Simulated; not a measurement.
**Rb_Mg (0) in a 56-atom cell of MgSc2S4 (Fd-3m)**

Wanted: the geometry of Rb_Mg at charge 0 in MgSc2S4 (Fd-3m), and the states that it brings. We take a cell of 56 host atoms with 1 Mg taken out and 1 Rb put in.

Calculated with an electronic-structure code; plane-wave PAW DFT, PBEsol; relaxation and single points of a defect supercell.

## Step 1: Set-up

The cell holds 56 atoms: 7 Mg, 1 Rb, 16 Sc and 32 S. Cell: a = 10.581 Å, b = 10.581 Å, c = 10.581 Å, α = 90.0°, β = 90.0°, γ = 90.0°. It derives from MgSc2S4 (space group Fd-3m). Nearest the centre at fractional (0.250, 0.750, 0.750): Rb6 at 0.00 Å, S26 at 2.44 Å, S42 at 2.44 Å, S38 at 2.44 Å, S54 at 2.44 Å, Sc24 at 4.39 Å, Sc13 at 4.39 Å, Sc12 at 4.39 Å.

The host's dielectric constants go in as inputs: 6.61 for the electrons alone, 15.67 with the ions, from a response run on this crystal (DFPT, PBEsol) at that run's own cell.

The cell's shortest repeat is 10.6 Å.

The total moment is held at 1 μB.

## Step 2: Geometry, PBEsol

Random displacements of about 0.05 Å break the site symmetry at the start, so that the relaxation can reach a distorted minimum if there is one. Forces are taken at one point at (¼, ¼, ¼). The electron count is odd, so at least one spin is unpaired; this run locks the moment at 1 μB.

Contents of q0_M1.relax/input.yaml:

```yaml
crystal:
  lattice:
    - [10.58071308, 0.0, 0.0]
    - [0.0, 10.58071308, 0.0]
    - [0.0, 0.0, 10.58071308]
  atoms:
    - { symbol: Mg, position: [0.0, 0.0, 0.0] }
    - { symbol: Mg, position: [0.0, 0.5, 0.5] }
    - { symbol: Mg, position: [0.5, 0.0, 0.5] }
    - { symbol: Mg, position: [0.5, 0.5, 0.0] }
    - { symbol: Mg, position: [0.25, 0.25, 0.25] }
    - { symbol: Rb, position: [0.25, 0.75, 0.75] }
    - { symbol: Mg, position: [0.75, 0.25, 0.75] }
    - { symbol: Mg, position: [0.75, 0.75, 0.25] }
    - { symbol: Sc, position: [0.125, 0.125, 0.625] }
    - { symbol: Sc, position: [0.125, 0.625, 0.125] }
    - { symbol: Sc, position: [0.625, 0.125, 0.125] }
    - { symbol: Sc, position: [0.625, 0.625, 0.625] }
    - { symbol: Sc, position: [0.375, 0.375, 0.625] }
    - { symbol: Sc, position: [0.375, 0.875, 0.125] }
    - { symbol: Sc, position: [0.875, 0.375, 0.125] }
    - { symbol: Sc, position: [0.875, 0.875, 0.625] }
    - { symbol: Sc, position: [0.375, 0.125, 0.875] }
    - { symbol: Sc, position: [0.375, 0.625, 0.375] }
    - { symbol: Sc, position: [0.875, 0.125, 0.375] }
    - { symbol: Sc, position: [0.875, 0.625, 0.875] }
    - { symbol: Sc, position: [0.125, 0.375, 0.875] }
    - { symbol: Sc, position: [0.125, 0.875, 0.375] }
    - { symbol: Sc, position: [0.625, 0.375, 0.375] }
    - { symbol: Sc, position: [0.625, 0.875, 0.875] }
    - { symbol: S, position: [0.38308278, 0.11691722, 0.11691722] }
    - { symbol: S, position: [0.38308278, 0.61691722, 0.61691722] }
    - { symbol: S, position: [0.88308278, 0.11691722, 0.61691722] }
    - { symbol: S, position: [0.88308278, 0.61691722, 0.11691722] }
    - { symbol: S, position: [0.36691722, 0.36691722, 0.86691722] }
    - { symbol: S, position: [0.36691722, 0.86691722, 0.36691722] }
    - { symbol: S, position: [0.86691722, 0.36691722, 0.36691722] }
    - { symbol: S, position: [0.86691722, 0.86691722, 0.86691722] }
    - { symbol: S, position: [0.36691722, 0.13308278, 0.63308278] }
    - { symbol: S, position: [0.36691722, 0.63308278, 0.13308278] }
    - { symbol: S, position: [0.86691722, 0.13308278, 0.13308278] }
    - { symbol: S, position: [0.86691722, 0.63308278, 0.63308278] }
    - { symbol: S, position: [0.11691722, 0.11691722, 0.38308278] }
    - { symbol: S, position: [0.11691722, 0.61691722, 0.88308278] }
    - { symbol: S, position: [0.61691722, 0.11691722, 0.88308278] }
    - { symbol: S, position: [0.61691722, 0.61691722, 0.38308278] }
    - { symbol: S, position: [0.38308278, 0.38308278, 0.38308278] }
    - { symbol: S, position: [0.38308278, 0.88308278, 0.88308278] }
    - { symbol: S, position: [0.88308278, 0.38308278, 0.88308278] }
    - { symbol: S, position: [0.88308278, 0.88308278, 0.38308278] }
    - { symbol: S, position: [0.13308278, 0.36691722, 0.63308278] }
    - { symbol: S, position: [0.13308278, 0.86691722, 0.13308278] }
    - { symbol: S, position: [0.63308278, 0.36691722, 0.13308278] }
    - { symbol: S, position: [0.63308278, 0.86691722, 0.63308278] }
    - { symbol: S, position: [0.13308278, 0.13308278, 0.86691722] }
    - { symbol: S, position: [0.13308278, 0.63308278, 0.36691722] }
    - { symbol: S, position: [0.63308278, 0.13308278, 0.36691722] }
    - { symbol: S, position: [0.63308278, 0.63308278, 0.86691722] }
    - { symbol: S, position: [0.11691722, 0.38308278, 0.11691722] }
    - { symbol: S, position: [0.11691722, 0.88308278, 0.61691722] }
    - { symbol: S, position: [0.61691722, 0.38308278, 0.61691722] }
    - { symbol: S, position: [0.61691722, 0.88308278, 0.11691722] }
  host:
    repeats: [1, 1, 1]
    atoms:
      - { symbol: Mg, position: [0.0, 0.0, 0.0] }
      - { symbol: Mg, position: [0.0, 0.5, 0.5] }
      # ... 54 more atoms of the perfect host
basis:
  ecutwfc: 420
  xc_grid: 2
hamiltonian:
  xc: pbesol
kpoints:
  mp_grid: { grid: [1, 1, 1], shift: [0.25, 0.25, 0.25] }
magnetization:
  spin_polarized: true
  initial_magnetization: 1
  spin_locking: { lock_magnetization: hard }
scf:
  occupations: { method: fixed }
  max_iter: 60
output:
  forces: true
  charged_corrections:
    epsilon: 6.61
    static_epsilon: 15.67
    defect_position: [0.25, 0.75, 0.75]
relax:
  f_tol: 0.02
  max_steps: 80
  random_displacement: { amplitude: 0.05, seed: 7692 }
checkpoint:
  write: "../q0_M1.relax.run"
  compress: false
  write_wavefunctions: true
  write_every: 100000
```

The run is started by

```bash
$ dft run input.yaml --threads 4 --pin off --max-ram 7536MiB --backend cpu --events-out ev --progress --plain --runs-dir out
```

Numbers of over 12 decimals in the logs are rounded to 6 here.

Log:

```text
[... repeated set-up lines and file paths are left out, and long positions are rounded to six places ...]
Engine: dft, x86_64-unknown-linux-gnu
Pseudopotentials: kind: paw
Pseudopotential: Mg, paw, valence charge 10, recommended cutoff 420 eV (normal), Mg.paw
Pseudopotential: Rb, paw, valence charge 9, recommended cutoff 420 eV (normal), Rb.paw
Pseudopotential: Sc, paw, valence charge 11, recommended cutoff 420 eV (normal), Sc.paw
Pseudopotential: S, paw, valence charge 6, recommended cutoff 420 eV (normal), S.paw
Functional definition: PBEsol
  exchange = pbesol_x
  correlation = pbesol_c
Crystal: 56 atoms, lattice volume = 1184.527 Å³
Basis set: ecut = 420 eV, 23031 PW (Γ), exchange–correlation on 144×144×144 points (8 copies of the dense FFT grid, shifted against one another)
Bands: 280, of which v1, the nominal top of the filled ones, is band 224 counted from 1 (223 counted from 0)
Symmetry: 1 space group operations
k-points: 1
Non-local potential: Mg, projectors of the file, l = 0: 3, l = 1: 2, l = 2: 1
Non-local potential: Rb, projectors of the file, l = 0: 3, l = 1: 2, l = 2: 2
Non-local potential: Sc, projectors of the file, l = 0: 3, l = 1: 2, l = 2: 3, l = 3: 1
Non-local potential: S, projectors of the file, l = 0: 2, l = 1: 2, l = 2: 2
PAW form: soft (Blöchl's): semilocal exchange-correlation on the pseudo side does not see the compensation charge
PAW frozen core: Mg, regenerated for the run's functional, and the local potential with it (the file was generated under x = pbe(κ = 0.804, μ = 0.219515), c = pbe(β = 0.066725))
PAW frozen core: Rb, regenerated for the run's functional, and the local potential with it (the file was generated under x = pbe(κ = 0.804, μ = 0.219515), c = pbe(β = 0.066725))
PAW frozen core: Sc, regenerated for the run's functional, and the local potential with it (the file was generated under x = pbe(κ = 0.804, μ = 0.219515), c = pbe(β = 0.066725))
PAW frozen core: S, regenerated for the run's functional, and the local potential with it (the file was generated under x = pbe(κ = 0.804, μ = 0.219515), c = pbe(β = 0.066725))
PAW one-centre angular grid: Mg, 110 points (default); XC on 64 Gauss nodes
PAW one-centre angular grid: Rb, 110 points (default); XC on 64 Gauss nodes
PAW one-centre angular grid: Sc, 590 points (default); XC on 64 Gauss nodes
PAW one-centre angular grid: S, 110 points (default); XC on 64 Gauss nodes
Initial density: superposition of atomic densities (chi_scale 0.1, normalization cell, long waves kept (reshape's long-wave potential 0.08 eV rms))
Starting moments: Σ|m| = 1 μB on 56 of 56 sites
Initial wavefunctions: pseudopotential atomic-orbital guess
Functional: x = pbesol(κ = 0.804, μ = 0.123457), c = pbesol(β = 0.046)
SCF iter   1: F=—  HF=-78803.711168 eV  |F-HF|=—  |Δ(HF+E_count)|=         —  Δρ=1.89e-2 (↑1.82e-2 ↓1.89e-2)  dr2=3.95e1  dr2_m=1.87e-2  M=1.000 μB ∫|m|=1.011 μB  β_m=0.30  ethr=3.10e-3  ⟨swp⟩=4.0  Hψ=1705  notcnv=0  defer=100
preconditioner: auto → Resta (q_TF=auto, 2.319 Å⁻¹)  ε∞=6.8  [insulator: Δε(μ)=0.051 eV  Ē_g=7.248 eV  n_scr=250 (ndim 8)  ℏωp=17.4 eV  f_vac=0.000  ε∞_Penn≈6.8]
spin=Collinear: Resta preconditioning applied to the charge; magnetization (m = ρ↑ − ρ↓) channel mixes plain (no charge-response kernel on spin).
SCF iter   2: F=—  HF=-78798.852690 eV  |F-HF|=—  |Δ(HF+E_count)|=    4.86e0  Δρ=1.25e-2 (↑1.22e-2 ↓1.25e-2)  dr2=1.66e1  dr2_m=9.70e-3  M=1.000 μB ∫|m|=1.024 μB  β_m=0.55  ethr=3.10e-3  ⟨swp⟩=2.0  Hψ=611  notcnv=0  defer=102
SCF iter   3: F=—  HF=-78795.768117 eV  |F-HF|=—  |Δ(HF+E_count)|=    3.08e0  Δρ=4.42e-3 (↑3.75e-3 ↓4.42e-3)  dr2=1.19e0  dr2_m=1.41e-2  M=1.000 μB ∫|m|=1.082 μB  β_m=0.61  ethr=3.10e-3  ⟨swp⟩=3.0  Hψ=677  notcnv=0  defer=106
SCF iter   4: F=—  HF=-78795.676476 eV  |F-HF|=—  |Δ(HF+E_count)|=   9.16e-2  Δρ=1.54e-3 (↑1.54e-3 ↓1.51e-3)  dr2=1.75e-1  dr2_m=5.26e-4  M=1.000 μB ∫|m|=1.097 μB  β_m=0.71  ethr=2.66e-4  ⟨swp⟩=3.0  Hψ=827  notcnv=0  defer=107
SCF iter   5: F=—  HF=-78795.703051 eV  |F-HF|=—  |Δ(HF+E_count)|=   2.66e-2  Δρ=7.28e-4 (↑5.44e-4 ↓7.28e-4)  dr2=3.09e-2  dr2_m=5.15e-4  M=1.000 μB ∫|m|=1.103 μB  β_m=0.79  ethr=3.92e-5  ⟨swp⟩=3.0  Hψ=696  notcnv=0  defer=109
SCF iter   6: F=—  HF=-78795.717887 eV  |F-HF|=—  |Δ(HF+E_count)|=   1.48e-2  Δρ=5.27e-4 (↑2.20e-4 ↓5.27e-4)  dr2=1.19e-2  dr2_m=5.53e-4  M=1.000 μB ∫|m|=1.102 μB  β_m=0.81  ethr=6.91e-6  ⟨swp⟩=2.0  Hψ=724  notcnv=0  defer=109
SCF iter   7: F=—  HF=-78795.720731 eV  |F-HF|=—  |Δ(HF+E_count)|=   2.84e-3  Δρ=4.99e-4 (↑1.28e-4 ↓4.99e-4)  dr2=1.03e-2  dr2_m=5.54e-4  M=1.000 μB ∫|m|=1.102 μB  β_m=0.70  ethr=2.67e-6  ⟨swp⟩=2.0  Hψ=694  notcnv=0  defer=109
SCF iter   8: F=—  HF=-78795.721222 eV  |F-HF|=—  |Δ(HF+E_count)|=   4.91e-4  Δρ=1.83e-4 (↑7.11e-5 ↓1.83e-4)  dr2=1.58e-3  dr2_m=6.60e-5  M=1.000 μB ∫|m|=1.101 μB  β_m=0.78  ethr=2.31e-6  ⟨swp⟩=1.5  Hψ=461  notcnv=0  defer=106
SCF iter   9: F=—  HF=-78795.722414 eV  |F-HF|=—  |Δ(HF+E_count)|=   1.19e-3  Δρ=4.61e-5 (↑2.36e-5 ↓4.61e-5)  dr2=9.61e-5  dr2_m=3.91e-6  M=1.000 μB ∫|m|=1.101 μB  β_m=0.82  ethr=3.54e-7  ⟨swp⟩=2.0  Hψ=751  notcnv=0  defer=102
SCF iter  10: F=—  HF=-78795.722459 eV  |F-HF|=—  |Δ(HF+E_count)|=   4.53e-5  Δρ=8.38e-6 (↑7.07e-6 ↓8.38e-6)  dr2=4.55e-6  dr2_m=9.01e-8  M=1.000 μB ∫|m|=1.101 μB  β_m=0.83  ethr=2.24e-9  ⟨swp⟩=2.5  Hψ=1819  notcnv=0
SCF iter  11: F=—  HF=-78795.722462 eV  |F-HF|=—  |Δ(HF+E_count)|=   2.66e-6  Δρ=4.78e-6 (↑2.52e-6 ↓4.78e-6)  dr2=9.21e-7  dr2_m=4.72e-8  M=1.000 μB ∫|m|=1.101 μB  β_m=0.86  ethr=1.02e-9  ⟨swp⟩=3.0  Hψ=1270  notcnv=0
SCF iter  12: F=-78795.722462 eV  HF=-78795.722462 eV  |F-HF|=4.77e-8  |Δ(HF+E_count)|=   2.99e-7  Δρ=1.47e-6 (↑8.85e-7 ↓1.47e-6)  dr2=1.17e-7  dr2_m=3.81e-9  M=1.000 μB ∫|m|=1.101 μB  ethr=2.06e-10  ⟨swp⟩=2.5  Hψ=995  notcnv=0
SCF 1 converged in 12 iterations: F = -78795.722462 eV  dr2 = 1.17e-7
  greatest PAW one-centre occupation: 1.000 electrons in one spin orbital (limit 2), on the Mg atom at site 7 (counted from 0), in its partial waves of l = 0
relax step   1: F+E_penalty+E_count = -78795.72246226 eV  Δ(F+E_penalty+E_count) = +0.000e0 eV  max|allowed force component| = 3.000e0 eV/Å  Δτ_max = 0.0000 Å  (12 SCF iters, dr2 threshold 1.00e-5 eV, accepted)
[... the SCF cycles and remarks between the steps are left out from here to the last step ...]
relax step   2: F+E_penalty+E_count = -78797.90570059 eV  Δ(F+E_penalty+E_count) = -2.183e0 eV  max|allowed force component| = 1.287e0 eV/Å  Δτ_max = 0.1948 Å  (6 SCF iters, dr2 threshold 1.00e-4 eV, accepted)
relax step   3: F+E_penalty+E_count = -78798.73806959 eV  Δ(F+E_penalty+E_count) = -8.324e-1 eV  max|allowed force component| = 2.262e-1 eV/Å  Δτ_max = 0.1958 Å  (6 SCF iters, dr2 threshold 1.00e-4 eV, accepted)
relax step   4: F+E_penalty+E_count = -78798.79054187 eV  Δ(F+E_penalty+E_count) = -5.247e-2 eV  max|allowed force component| = 2.754e-1 eV/Å  Δτ_max = 0.2000 Å  (8 SCF iters, dr2 threshold 3.20e-6 eV, accepted)
relax step   5: F+E_penalty+E_count = -78798.82230745 eV  Δ(F+E_penalty+E_count) = -3.177e-2 eV  max|allowed force component| = 4.101e-2 eV/Å  Δτ_max = 0.0266 Å  (7 SCF iters, dr2 threshold 4.74e-6 eV, accepted)
relax step   6: F+E_penalty+E_count = -78798.82933529 eV  Δ(F+E_penalty+E_count) = -7.028e-3 eV  max|allowed force component| = 3.842e-2 eV/Å  Δτ_max = 0.0290 Å  (8 SCF iters, accepted)
relax step   7: F+E_penalty+E_count = -78798.83673711 eV  Δ(F+E_penalty+E_count) = -7.402e-3 eV  max|allowed force component| = 4.616e-2 eV/Å  Δτ_max = 0.0932 Å  (9 SCF iters, accepted)
relax step   8: F+E_penalty+E_count = -78798.83796845 eV  Δ(F+E_penalty+E_count) = -1.231e-3 eV  max|allowed force component| = 1.622e-2 eV/Å  Δτ_max = 0.0103 Å  (5 SCF iters, dr2 threshold 1.87e-6 eV, accepted)
iter 1 solved again at ethr=1.08e-10 eV; its pass at ethr=3.10e-3 eV (dr2=4.81e-7 eV) is discarded
SCF iter   1: F=—  HF=-78798.837968 eV  |F-HF|=—  |Δ(HF+E_count)|=         —  Δρ=2.33e-6 (↑2.01e-6 ↓2.33e-6)  dr2=4.80e-7  dr2_m=2.09e-9  M=1.000 μB ∫|m|=1.112 μB  β_m=0.30  ethr=1.08e-10  ⟨swp⟩=1.0  Hψ=1362  notcnv=0  defer=103
SCF iter   2: F=—  HF=-78798.837968 eV  |F-HF|=—  |Δ(HF+E_count)|=   2.45e-8  Δρ=1.59e-6 (↑1.51e-6 ↓1.59e-6)  dr2=2.65e-7  dr2_m=3.41e-10  M=1.000 μB ∫|m|=1.112 μB  β_m=0.65  ethr=1.07e-10  ⟨swp⟩=1.5  Hψ=458  notcnv=0  defer=103
SCF iter   3: F=-78798.837969 eV  HF=-78798.837969 eV  |F-HF|=1.19e-8  |Δ(HF+E_count)|=   9.83e-8  Δρ=7.60e-7 (↑6.43e-7 ↓7.60e-7)  dr2=6.00e-8  dr2_m=2.94e-10  M=1.000 μB ∫|m|=1.112 μB  ethr=2.24e-11  ⟨swp⟩=2.0  Hψ=1618  notcnv=0
SCF 9 converged in 3 iterations: F = -78798.837969 eV  dr2 = 6.00e-8
relax step   9: F+E_penalty+E_count = -78798.83796859 eV  Δ(F+E_penalty+E_count) = -1.488e-7 eV  max|allowed force component| = 1.622e-2 eV/Å  Δτ_max = 0.0000 Å  (3 SCF iters, accepted)
NSCF: frozen V_eff on 1 k-points
the band table was solved once a step of the walk had ended and its energy, with any forces and stress, was formed, with the checks that follow a solve (2331 applications of the Hamiltonian). They found nothing against the state; [...]
SCF converged after 3 iterations
Magnetization: 1.0000 μB (224.0000 up, 223.0000 down)
Absolute magnetization: 1.1140 μB (∫|ρ↑−ρ↓|, with the PAW one-centre terms)
Spin contamination: 0.0011 ħ² per cell (⟨S²⟩ above its minimum at these occupations)
Per-site moments (μB) at R_I (Å): [(0.000238658, 1.002682), (-9.772305804193131e-5, 1.002406), (0.000617393, 1.001563), [... 53 left out ...]
Free energy (F): -78798.837969 eV
Harris-Foulkes:  -78798.837969 eV  (|F-HF|=1.19e-8)
Internal energy: -78798.837969 eV  (E = F + TS)
E sigma→0 (E₀):  -78798.837969 eV
Fermi energy:    6.023183 (↑ 6.023183, ↓ 5.948980) eV
--- Per-component energies (eV) ---
  E_band       = -5474.958319
  E_kinetic    = 8377.422777
  E_local      = -32495.541297  (includes V_loc(G=0)·N_el)
  E_nonlocal   = 3057.520296
  E_hartree    = 11554.580011
  E_xc         = -5104.800995
  E_vxc        = -5308.930459  (∫ρ·V_xc dr)
  E_paw        = -38129.672019  (= ΣΔE_a)
  E_vpaw       = -2214.590390  (= ΣTr[D̂ρ^β])
  E_aug_tail   = 0.000187  (compensation charges beyond the density's cutoff)
  E_ewald      = -26062.929414
  E_core_change = 4.582485  (= ΣΔE_core)
  E_smearing   = -0.000000  (= −TS)
  E_closure    = -0.000000  (closes the sum)
  Σ components = -78798.837969   (vs F -78798.837969, Δ=0.00e0)
--- Forces (eV/Å), atoms counted from 1 ---
  atom   1  Mg    -0.01216326     0.00747955     0.01108970
  atom   2  Mg    -0.01421539    -0.00850304    -0.01177600
  [... 3 atoms left out ...]
  atom   6  Rb    -0.00341242     0.00462634     0.00611370
  [... 5 atoms left out ...]
  atom  12  Sc    -0.00440096    -0.00323767    -0.00218373
  atom  13  Sc    -0.00481529    -0.00371825     0.00073553
  atom  14  Sc    -0.00412466    -0.00482401     0.00336563
  [... 3 atoms left out ...]
  atom  18  Sc     0.00058104     0.00629490    -0.00215262
  [... 2 atoms left out ...]
  atom  21  Sc    -0.00324643    -0.00485858    -0.00744263
  [... 4 atoms left out ...]
  atom  26  S     -0.00375887     0.00005455    -0.00178048
  [... 11 atoms left out ...]
  atom  38  S      0.00933572    -0.00376799     0.00191953
  [... 3 atoms left out ...]
  atom  42  S      0.00088750     0.00264312    -0.00095996
  [... 11 atoms left out ...]
  atom  54  S      0.01128444    -0.00001390    -0.00405242
  [... 2 atoms left out ...]
  max |Σ_I F_I| component: 3.48e-5 eV/Å
--- Band table (eV) ---
  k-point 0 ↑: bands = ["-68.3897", "-68.3747", "-68.3405", "-68.3393", [... 272 left out ...] "10.1698", "10.2393", "10.2475", "10.2757"]
  k-point 0 ↓: bands = ["-68.3897", "-68.3749", "-68.3402", "-68.3391", [... 272 left out ...] "10.1743", "10.2444", "10.2515", "10.2797"]
--- Relaxed structure (9 steps of the walk, 9 accepted, 0 SCFs on fresh bases) ---
  F+E_penalty+E_count = -78798.83796859 eV   max|allowed force component| = 1.622e-2 eV/Å
  atoms:
    - { symbol: Mg, position: [-0.000373, -0.000540, -0.000360] }
    - { symbol: Mg, position: [-0.000508, 0.499948, 0.500307] }
    [... 3 atoms left out ...]
    - { symbol: Rb, position: [0.212363, 0.751995, 0.751341] }
    [... 5 atoms left out ...]
    - { symbol: Sc, position: [0.631381, 0.622755, 0.623211] }
    - { symbol: Sc, position: [0.380173, 0.378106, 0.627363] }
    - { symbol: Sc, position: [0.380829, 0.871891, 0.121462] }
    [... 3 atoms left out ...]
    - { symbol: Sc, position: [0.379912, 0.626666, 0.378673] }
    [... 2 atoms left out ...]
    - { symbol: Sc, position: [0.123864, 0.356508, 0.883646] }
    [... 4 atoms left out ...]
    - { symbol: S, position: [0.399665, 0.610513, 0.611147] }
    [... 11 atoms left out ...]
    - { symbol: S, position: [0.100406, 0.584081, 0.912905] }
    [... 3 atoms left out ...]
    - { symbol: S, position: [0.402318, 0.889000, 0.889693] }
    [... 11 atoms left out ...]
    - { symbol: S, position: [0.099673, 0.913153, 0.583885] }
    [... 2 atoms left out ...]
```

Run time: 2.8 min. Hardware: 4 threads of Intel Xeon 6975P-C (Granite Rapids), shared host; peak memory 3.6 GiB; 11 min of CPU time.

Step by step:

| step | energy less that of the first step (eV) | largest force component (eV/Å) |
| --- | --- | --- |
| 1 | 0.0000 | 2.9998 |
| 2 | -2.1832 | 1.2872 |
| 3 | -3.0156 | 0.2262 |
| 4 | -3.0681 | 0.2754 |
| 5 | -3.0998 | 0.0410 |
| 6 | -3.1069 | 0.0384 |
| 7 | -3.1143 | 0.0462 |
| 8 | -3.1155 | 0.0162 |
| 9 | -3.1155 | 0.0162 |

The atoms that moved most (Å, from the sites as typed, ahead of the random displacement, the mean shift of all atoms taken out):

```csv
atom,dx,dy,dz,length
S54,-0.182,0.325,-0.346,0.508
S38,-0.174,-0.340,0.319,0.498
Rb6,-0.397,0.028,0.018,0.399
S42,0.204,0.070,0.074,0.228
Sc22,-0.011,0.094,-0.193,0.215
Sc21,-0.011,-0.188,0.095,0.211
Sc9,-0.008,0.172,-0.102,0.200
Sc10,-0.005,-0.103,0.167,0.196
```

The largest force component ends at 0.0162 eV/Å, within the tolerance of 0.02 eV/Å. The energy fell by 3.12 eV, counted from the randomly displaced start.

Neighbours of Rb6 at the end:

| atom | distance (Å) |
| --- | --- |
| S54 | 2.733 |
| S38 | 2.735 |
| S42 | 2.878 |
| S26 | 2.893 |
| S32 | 3.913 |
| S36 | 3.957 |
| Sc16 | 4.116 |
| Sc20 | 4.116 |
| S49 | 4.131 |
| S46 | 4.136 |

[end of part 1 of 3]

[Logs are printed without paths, hosts, clocks, repeated set-up lines and the standing remarks that a program may print on its own settings, such as how far it seeks lower states.]

[Hosts, paths, dates, database ids (printed as entryN), source tags and the programs' standing remarks are cut or masked in the printed files.]

[A defect's name tells the site on which it was built; relaxed atoms can leave that site.]

[For some hosts the program warned that the k-mesh of the response run may be too coarse for force constants and the static dielectric constant; such warnings are not shown here.]
